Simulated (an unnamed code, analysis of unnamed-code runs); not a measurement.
**Li2O (Fm-3m): V_O (F centre), q = 0**

How does the lattice of Li2O (Fm-3m) respond to V_O (F centre) at charge 0, and which states lie at the filling edge? The model is a cell of 96 host atoms with 1 O taken out.

Method: plane-wave PAW DFT, r2SCAN; relaxation and single points of a defect supercell, in the unnamed code.

**1. Starting point**

The cell holds 95 atoms: 64 Li and 31 O. Cell: a = 9.146 Å, b = 9.146 Å, c = 9.146 Å, α = 90.0°, β = 90.0°, γ = 90.0°. It derives from Li2O (space group Fm-3m). Nearest the centre at fractional (0.500, 0.500, 0.500): Li4 at 1.98 Å, Li20 at 1.98 Å, Li31 at 1.98 Å, Li39 at 1.98 Å, Li54 at 1.98 Å, Li62 at 1.98 Å, Li89 at 1.98 Å, Li73 at 1.98 Å.

The host's dielectric constants go in as inputs: 2.93 for the electrons alone, 6.74 with the ions, computed on the host (DFPT, PBEsol, on the LDA cell), and a cell off the functional's own equilibrium shifts the ionic part.

The cell's shortest repeat is 9.1 Å.

**2. Geometry, r2SCAN**

Random displacements of about 0.05 Å break the site symmetry at the start, so that the relaxation can reach a distorted minimum if there is one. Forces are taken at the zone centre alone.

q0.relax_smeared/input.yaml reads:

```yaml
crystal:
  lattice:
    - [4.57281668, 0.0, 0.0]
    - [0.0, 4.57281668, 0.0]
    - [0.0, 0.0, 4.57281668]
  atoms:
    - { symbol: Li, position: [0.25, 0.25, 0.75] }
    - { symbol: Li, position: [0.25, 0.75, 0.25] }
    - { symbol: Li, position: [0.75, 0.25, 0.25] }
    - { symbol: Li, position: [0.75, 0.75, 0.75] }
    - { symbol: Li, position: [0.25, 0.25, 0.25] }
    - { symbol: Li, position: [0.25, 0.75, 0.75] }
    - { symbol: Li, position: [0.75, 0.25, 0.75] }
    - { symbol: Li, position: [0.75, 0.75, 0.25] }
    - { symbol: O, position: [0.0, 0.0, 0.0] }
    - { symbol: O, position: [0.0, 0.5, 0.5] }
    - { symbol: O, position: [0.5, 0.0, 0.5] }
    - { symbol: O, position: [0.5, 0.5, 0.0] }
  supercell: [2, 2, 2]
  defects: [{ vacancy: 92 }]
basis:
  ecutwfc: 500
  xc_grid: 2
hamiltonian:
  xc: r2scan
kpoints:
  mp_grid: { grid: [1, 1, 1] }
scf:
  occupations: { method: fermi_dirac, width: 0.01 }
  max_iter: 100
output:
  forces: true
  charged_corrections: { epsilon: 2.93, static_epsilon: 6.74 }
relax:
  f_tol: 0.01
  max_steps: 80
  random_displacement: { amplitude: 0.05, seed: 8 }
checkpoint:
  write: "../q0.relax_smeared.run"
  compress: false
  write_wavefunctions: true
  write_every: 100000
```

Started as:

```bash
$ dft run input.yaml --threads 4 --pin off --max-ram 7536MiB --backend cpu --events-out ev --progress --plain --runs-dir out
```

Numbers of over 12 decimals in the logs are rounded to 6 here.

Output:

```text
[... repeated set-up lines and file paths are left out, and long positions are rounded to six places ...]
Engine: dft, x86_64-unknown-linux-gnu
Pseudopotentials: kind: paw
Pseudopotential: Li, paw, valence charge 3, recommended cutoff 500 eV (meta_gga), Li.paw
Pseudopotential: O, paw, valence charge 6, recommended cutoff 500 eV (meta_gga), O.paw
Functional definition: r2SCAN
  parameter k0 = 0.174
  parameter k1 = 0.065
  parameter a1 = 4.9479
  exchange = r2scan_x(k0 = k0, k1 = k1, a1 = a1)
  correlation = r2scan_c
Crystal: 95 atoms, lattice volume = 764.965 Å³
Basis set: ecut = 500 eV, 19549 PW (Γ), exchange–correlation on 144×144×144 points (8 copies of the dense FFT grid, shifted against one another)
Bands: 284, of which v1, the nominal top of the filled ones, is band 189 counted from 1 (188 counted from 0)
Symmetry: 1 space group operations
k-points: 1
Non-local potential: Li, projectors of the file, l = 0: 3, l = 1: 2, l = 2: 1
Non-local potential: O, projectors of the file, l = 0: 2, l = 1: 2, l = 2: 1
PAW form: soft (Blöchl's): semilocal exchange-correlation on the pseudo side does not see the compensation charge
PAW frozen core: O, regenerated for the run's functional (the file was generated under x = pbe(κ = 0.804, μ = 0.219515), c = pbe(β = 0.066725))
PAW one-centre angular grid: Li, 302 points (default); XC on 327 of its mesh's 2665 points in the sphere
PAW one-centre angular grid: O, 302 points (default); XC on 160 Gauss nodes
Initial density: superposition of atomic densities (neutral atoms: chi_scale 0, normalization atom), corrected by the library's trained network
Initial wavefunctions: pseudopotential atomic-orbital guess
Functional: x = r2scan, c = r2scan; τ floored in thin density (d = 2e-4 eV/Å³)
SCF iter   1: F=—  HF=-30852.946006 eV  |F-HF|=—  |Δ(HF+E_count)|=         —  Δρ=6.51e-3  dr2=3.88e-1  dr2_τ=1.94e0  ethr=1.77e-3  ⟨swp⟩=6.0  Hψ=1265  notcnv=0  defer=42
preconditioner: auto → Resta (q_TF=auto, 2.426 Å⁻¹)  ε∞=2.6  [insulator: Δε(μ)=3.418 eV  Ē_g=16.536 eV  σ=0.010 eV  W_gap=1.00  n_scr=178 (ndim 8)  ℏωp=21.2 eV  f_vac=0.000  D(μ)=0.00/eV (n_scr^D=0)  ε∞_Penn≈2.6]
SCF iter   2: F=—  HF=-30855.982133 eV  |F-HF|=—  |Δ(HF+E_count)|=    3.04e0  Δρ=4.02e-3  dr2=9.20e-2  dr2_τ=8.04e-3  ethr=1.03e-4  ⟨swp⟩=3.0  Hψ=530  notcnv=0  defer=88
SCF iter   3: F=—  HF=-30855.976357 eV  |F-HF|=—  |Δ(HF+E_count)|=   5.78e-3  Δρ=9.06e-4  dr2=7.48e-3  dr2_τ=8.65e-4  ethr=2.43e-5  ⟨swp⟩=4.0  Hψ=303  notcnv=0  defer=88
SCF iter   4: F=—  HF=-30855.975710 eV  |F-HF|=—  |Δ(HF+E_count)|=   6.47e-4  Δρ=3.70e-4  dr2=7.97e-4  dr2_τ=1.18e-4  ethr=1.98e-6  ⟨swp⟩=2.0  Hψ=311  notcnv=0  defer=88
SCF iter   5: F=—  HF=-30855.976386 eV  |F-HF|=—  |Δ(HF+E_count)|=   6.76e-4  Δρ=1.07e-4  dr2=6.64e-5  dr2_τ=9.55e-6  ethr=2.11e-7  ⟨swp⟩=2.0  Hψ=392  notcnv=0  defer=88
SCF iter   6: F=—  HF=-30855.976401 eV  |F-HF|=—  |Δ(HF+E_count)|=   1.54e-5  Δρ=4.21e-5  dr2=1.38e-5  dr2_τ=1.30e-6  ethr=1.76e-8  ⟨swp⟩=2.0  Hψ=321  notcnv=0  defer=88
SCF iter   7: F=-30855.976400 eV  HF=-30855.976400 eV  |F-HF|=5.95e-8  |Δ(HF+E_count)|=   1.41e-6  Δρ=8.03e-6  dr2=3.93e-7  dr2_τ=3.44e-8  ethr=6.61e-10  ⟨swp⟩=2.0  Hψ=797  notcnv=0
SCF 1 converged in 7 iterations: F = -30855.976400 eV  dr2 = 3.93e-7
  greatest PAW one-centre occupation: 0.999 electrons in one spin orbital (limit 2), on the Li atom at site 37 (counted from 0), in its partial waves of l = 0
relax step   1: F+E_penalty+E_count = -30855.97639978 eV  Δ(F+E_penalty+E_count) = +0.000e0 eV  max|allowed force component| = 6.338e-1 eV/Å  Δτ_max = 0.0000 Å  (7 SCF iters, dr2 threshold 2.50e-6 eV, accepted)
[... the SCF cycles and remarks between the steps are left out from here to the last step ...]
relax step   2: F+E_penalty+E_count = -30856.63857827 eV  Δ(F+E_penalty+E_count) = -6.622e-1 eV  max|allowed force component| = 4.089e-1 eV/Å  Δτ_max = 0.0735 Å  (5 SCF iters, dr2 threshold 2.51e-5 eV, accepted)
relax step   3: F+E_penalty+E_count = -30857.00243500 eV  Δ(F+E_penalty+E_count) = -3.639e-1 eV  max|allowed force component| = 1.005e-2 eV/Å  Δτ_max = 0.0618 Å  (7 SCF iters, dr2 threshold 1.05e-5 eV, accepted)
relax step   4: F+E_penalty+E_count = -30857.00243550 eV  Δ(F+E_penalty+E_count) = -5.024e-7 eV  max|allowed force component| = 1.002e-2 eV/Å  Δτ_max = 0.0000 Å  (3 SCF iters, accepted)
SCF iter   1: F=—  HF=-30857.001941 eV  |F-HF|=—  |Δ(HF+E_count)|=         —  Δρ=3.77e-4  dr2=4.43e-4  dr2_τ=1.31e-3  ethr=3.43e-6  ⟨swp⟩=5.0  Hψ=691  notcnv=0  defer=88
SCF iter   2: F=—  HF=-30857.002291 eV  |F-HF|=—  |Δ(HF+E_count)|=   3.51e-4  Δρ=2.06e-4  dr2=1.35e-4  dr2_τ=1.70e-5  ethr=1.17e-7  ⟨swp⟩=3.0  Hψ=452  notcnv=0  defer=88
SCF iter   3: F=—  HF=-30857.002425 eV  |F-HF|=—  |Δ(HF+E_count)|=   1.33e-4  Δρ=2.74e-5  dr2=4.12e-6  dr2_τ=7.56e-7  ethr=3.58e-8  ⟨swp⟩=2.0  Hψ=279  notcnv=0  defer=88
SCF iter   4: F=—  HF=-30857.003161 eV  |F-HF|=—  |Δ(HF+E_count)|=   7.37e-4  Δρ=9.14e-6  dr2=3.82e-7  dr2_τ=5.33e-8  ethr=1.09e-9  ⟨swp⟩=3.0  Hψ=436  notcnv=0  defer=88
SCF iter   5: F=-30857.003162 eV  HF=-30857.003161 eV  |F-HF|=3.55e-8  |Δ(HF+E_count)|=   3.08e-7  Δρ=3.54e-6  dr2=4.86e-8  dr2_τ=9.20e-9  ethr=2.65e-11  ⟨swp⟩=3.0  Hψ=666  notcnv=0
SCF 5 converged in 5 iterations: F = -30857.003162 eV  dr2 = 4.86e-8
relax step   5: F+E_penalty+E_count = -30857.00316153 eV  Δ(F+E_penalty+E_count) = -7.260e-4 eV  max|allowed force component| = 6.834e-4 eV/Å  Δτ_max = 0.0052 Å  (5 SCF iters, accepted)
NSCF: frozen V_eff on 1 k-points
the search or the solves at the SCF's close may have found levels that the self-consistency loop had missed (the run counts none). By its estimate they hold under 1e-12 electrons; where the run keeps them, the occupations were computed again with them
the band table was solved once a step of the walk had ended and its energy, with any forces and stress, was formed, with the checks that follow a solve (1266 applications of the Hamiltonian). They found nothing against the state; [...]
iter 1 solved again at ethr=1.30e-11 eV; its pass at ethr=3.10e-3 eV (dr2=4.91e-8 eV) is discarded
SCF iter   1: F=—  HF=-30857.003161 eV  |F-HF|=—  |Δ(HF+E_count)|=         —  Δρ=3.55e-6  dr2=4.86e-8  dr2_τ=9.21e-9  ethr=1.30e-11  ⟨swp⟩=1.0  Hψ=784  notcnv=0
SCF iter   2: F=-30857.003162 eV  HF=-30857.003162 eV  |F-HF|=1.78e-8  |Δ(HF+E_count)|=   3.17e-8  Δρ=1.86e-6  dr2=1.23e-8  dr2_τ=2.30e-9  ethr=1.29e-11  ⟨swp⟩=3.0  Hψ=567  notcnv=0
SCF 6 converged in 2 iterations: F = -30857.003162 eV  dr2 = 1.23e-8
NSCF: frozen V_eff on 1 k-points
the band table was solved once a step of the walk had ended and its energy, with any forces and stress, was formed, with the checks that follow a solve (910 applications of the Hamiltonian). They found nothing against the state; [...]
SCF converged after 2 iterations
Free energy (F): -30857.003162 eV
Harris-Foulkes:  -30857.003162 eV  (|F-HF|=1.78e-8)
Internal energy: -30857.003162 eV  (E = F + TS)
E sigma→0 (E₀):  -30857.003162 eV
Fermi energy:    6.978066 eV
--- Per-component energies (eV) ---
  E_band       = -5862.867856
  E_kinetic    = 7011.626780
  E_local      = -18122.025600  (includes V_loc(G=0)·N_el)
  E_nonlocal   = -646.705983
  E_hartree    = 6068.338791
  E_xc         = -3023.939703
  E_vxc        = -4354.417055  (∫ρ·V_xc dr)
  E_paw        = -6361.251273  (= ΣΔE_a)
  E_vpaw       = -2169.827345  (= ΣTr[D̂ρ^β])
  E_aug_tail   = 0.028086  (compensation charges beyond the density's cutoff)
  E_vtau       = 281.776221  (kinetic-family band-sum trace: ∫τ·v_τ [+ j·A + Jᵃ·Aᵃ] dr)
  E_ewald      = -15782.084090
  E_core_change = -0.990168  (= ΣΔE_core)
  E_smearing   = -0.000000  (= −TS)
  E_closure    = -0.000000  (closes the sum)
  Σ components = -30857.003162   (vs F -30857.003162, Δ=0.00e0)
--- Forces (eV/Å), atoms counted from 1 ---
  atom   1  Li     0.00041144    -0.00000270    -0.00009268
  atom   2  Li     0.00046986    -0.00023948    -0.00024013
  [... 1 atom left out ...]
  atom   4  Li     0.00039635     0.00010076     0.00028025
  [... 15 atoms left out ...]
  atom  20  Li     0.00010396     0.00017518    -0.00019605
  [... 10 atoms left out ...]
  atom  31  Li     0.00081430    -0.00006444     0.00021344
  [... 7 atoms left out ...]
  atom  39  Li     0.00047752    -0.00038266    -0.00044101
  [... 7 atoms left out ...]
  atom  47  O     -0.00006414    -0.00002245     0.00042919
  [... 6 atoms left out ...]
  atom  54  Li     0.00017989    -0.00041420     0.00042551
  [... 3 atoms left out ...]
  atom  58  O      0.00055962    -0.00026687    -0.00016505
  [... 3 atoms left out ...]
  atom  62  Li    -0.00005903     0.00038451     0.00017737
  [... 10 atoms left out ...]
  atom  73  Li     0.00055221    -0.00062630    -0.00008550
  [... 15 atoms left out ...]
  atom  89  Li    -0.00028388    -0.00001529    -0.00054705
  [... 6 atoms left out ...]
  max |Σ_I F_I| component: 3.65e-2 eV/Å
--- Band table (eV) ---
  k-point 0: bands = ["-41.4826", "-41.4255", "-41.4255", "-41.4154", [... 276 left out ...] "17.3766", "17.3832", "17.3832", "17.3833"]
--- Relaxed structure (5 steps of the walk, 5 accepted, 0 SCFs on fresh bases) ---
  F+E_penalty+E_count = -30857.00316153 eV   max|allowed force component| = 6.834e-4 eV/Å
  atoms:
    - { symbol: Li, position: [0.124176, 0.124811, 0.375030] }
    - { symbol: Li, position: [0.124171, 0.375090, 0.124761] }
    [... 1 atom left out ...]
    - { symbol: Li, position: [0.369106, 0.369781, 0.369711] }
    [... 15 atoms left out ...]
    - { symbol: Li, position: [0.369129, 0.369793, 0.630389] }
    [... 10 atoms left out ...]
    - { symbol: Li, position: [0.369080, 0.630456, 0.369719] }
    [... 7 atoms left out ...]
    - { symbol: Li, position: [0.369121, 0.630472, 0.630401] }
    [... 7 atoms left out ...]
    - { symbol: O, position: [0.247973, 0.500112, 0.751564] }
    [... 6 atoms left out ...]
    - { symbol: Li, position: [0.629782, 0.369813, 0.369707] }
    [... 3 atoms left out ...]
    - { symbol: O, position: [0.499466, 0.248621, 0.248548] }
    [... 3 atoms left out ...]
    - { symbol: Li, position: [0.629801, 0.369766, 0.630382] }
    [... 10 atoms left out ...]
    - { symbol: Li, position: [0.629755, 0.630487, 0.369742] }
    [... 15 atoms left out ...]
    - { symbol: Li, position: [0.629805, 0.630444, 0.630418] }
    [... 6 atoms left out ...]
```

It took 39 s on 4 threads of Intel Xeon Platinum 8375C at 2.90GHz (Ice Lake), shared host; peak memory 1.4 GiB; 2.4 min of CPU time.

Step by step:

| step | energy less that of the first step (eV) | largest force component (eV/Å) |
| --- | --- | --- |
| 1 | 0.0000 | 0.6338 |
| 2 | -0.6622 | 0.4089 |
| 3 | -1.0260 | 0.0100 |
| 4 | -1.0260 | 0.0100 |
| 5 | -1.0268 | 0.0007 |

The atoms that moved most (Å, from the sites as typed, ahead of the random displacement, the mean shift of all atoms taken out):

| atom | dx | dy | dz | length |
| --- | --- | --- | --- | --- |
| Li31 | -0.049 | 0.049 | -0.049 | 0.085 |
| Li39 | -0.049 | 0.049 | 0.049 | 0.085 |
| Li4 | -0.049 | -0.049 | -0.049 | 0.085 |
| Li89 | 0.049 | 0.049 | 0.049 | 0.085 |
| Li20 | -0.049 | -0.049 | 0.049 | 0.084 |
| Li62 | 0.049 | -0.049 | 0.049 | 0.084 |
| Li73 | 0.048 | 0.049 | -0.049 | 0.084 |
| Li54 | 0.049 | -0.048 | -0.049 | 0.084 |

The largest force component ends at 0.0007 eV/Å, within the tolerance of 0.01 eV/Å. The energy fell by 1.03 eV, counted from the randomly displaced start.

Neighbours of the ideal centre at the end:

| atom | distance (Å) |
| --- | --- |
| Li54 | 2.061 |
| Li62 | 2.061 |
| Li73 | 2.062 |
| Li89 | 2.063 |
| Li4 | 2.067 |
| Li20 | 2.067 |
| Li31 | 2.068 |
| Li39 | 2.069 |

(Continued in part 2 of 2.)

[Logs are printed without paths, hosts, clocks, repeated set-up lines and the standing remarks that a program may print on its own settings, such as how far it seeks lower states.]

[Hosts, paths, dates, database ids (printed as entryN), source tags and the programs' standing remarks are cut or masked in the printed files.]

[A defect's name tells the site on which it was built; relaxed atoms can leave that site.]

[For some hosts the program warned that the k-mesh of the response run may be too coarse for force constants and the static dielectric constant; such warnings are not shown here.]
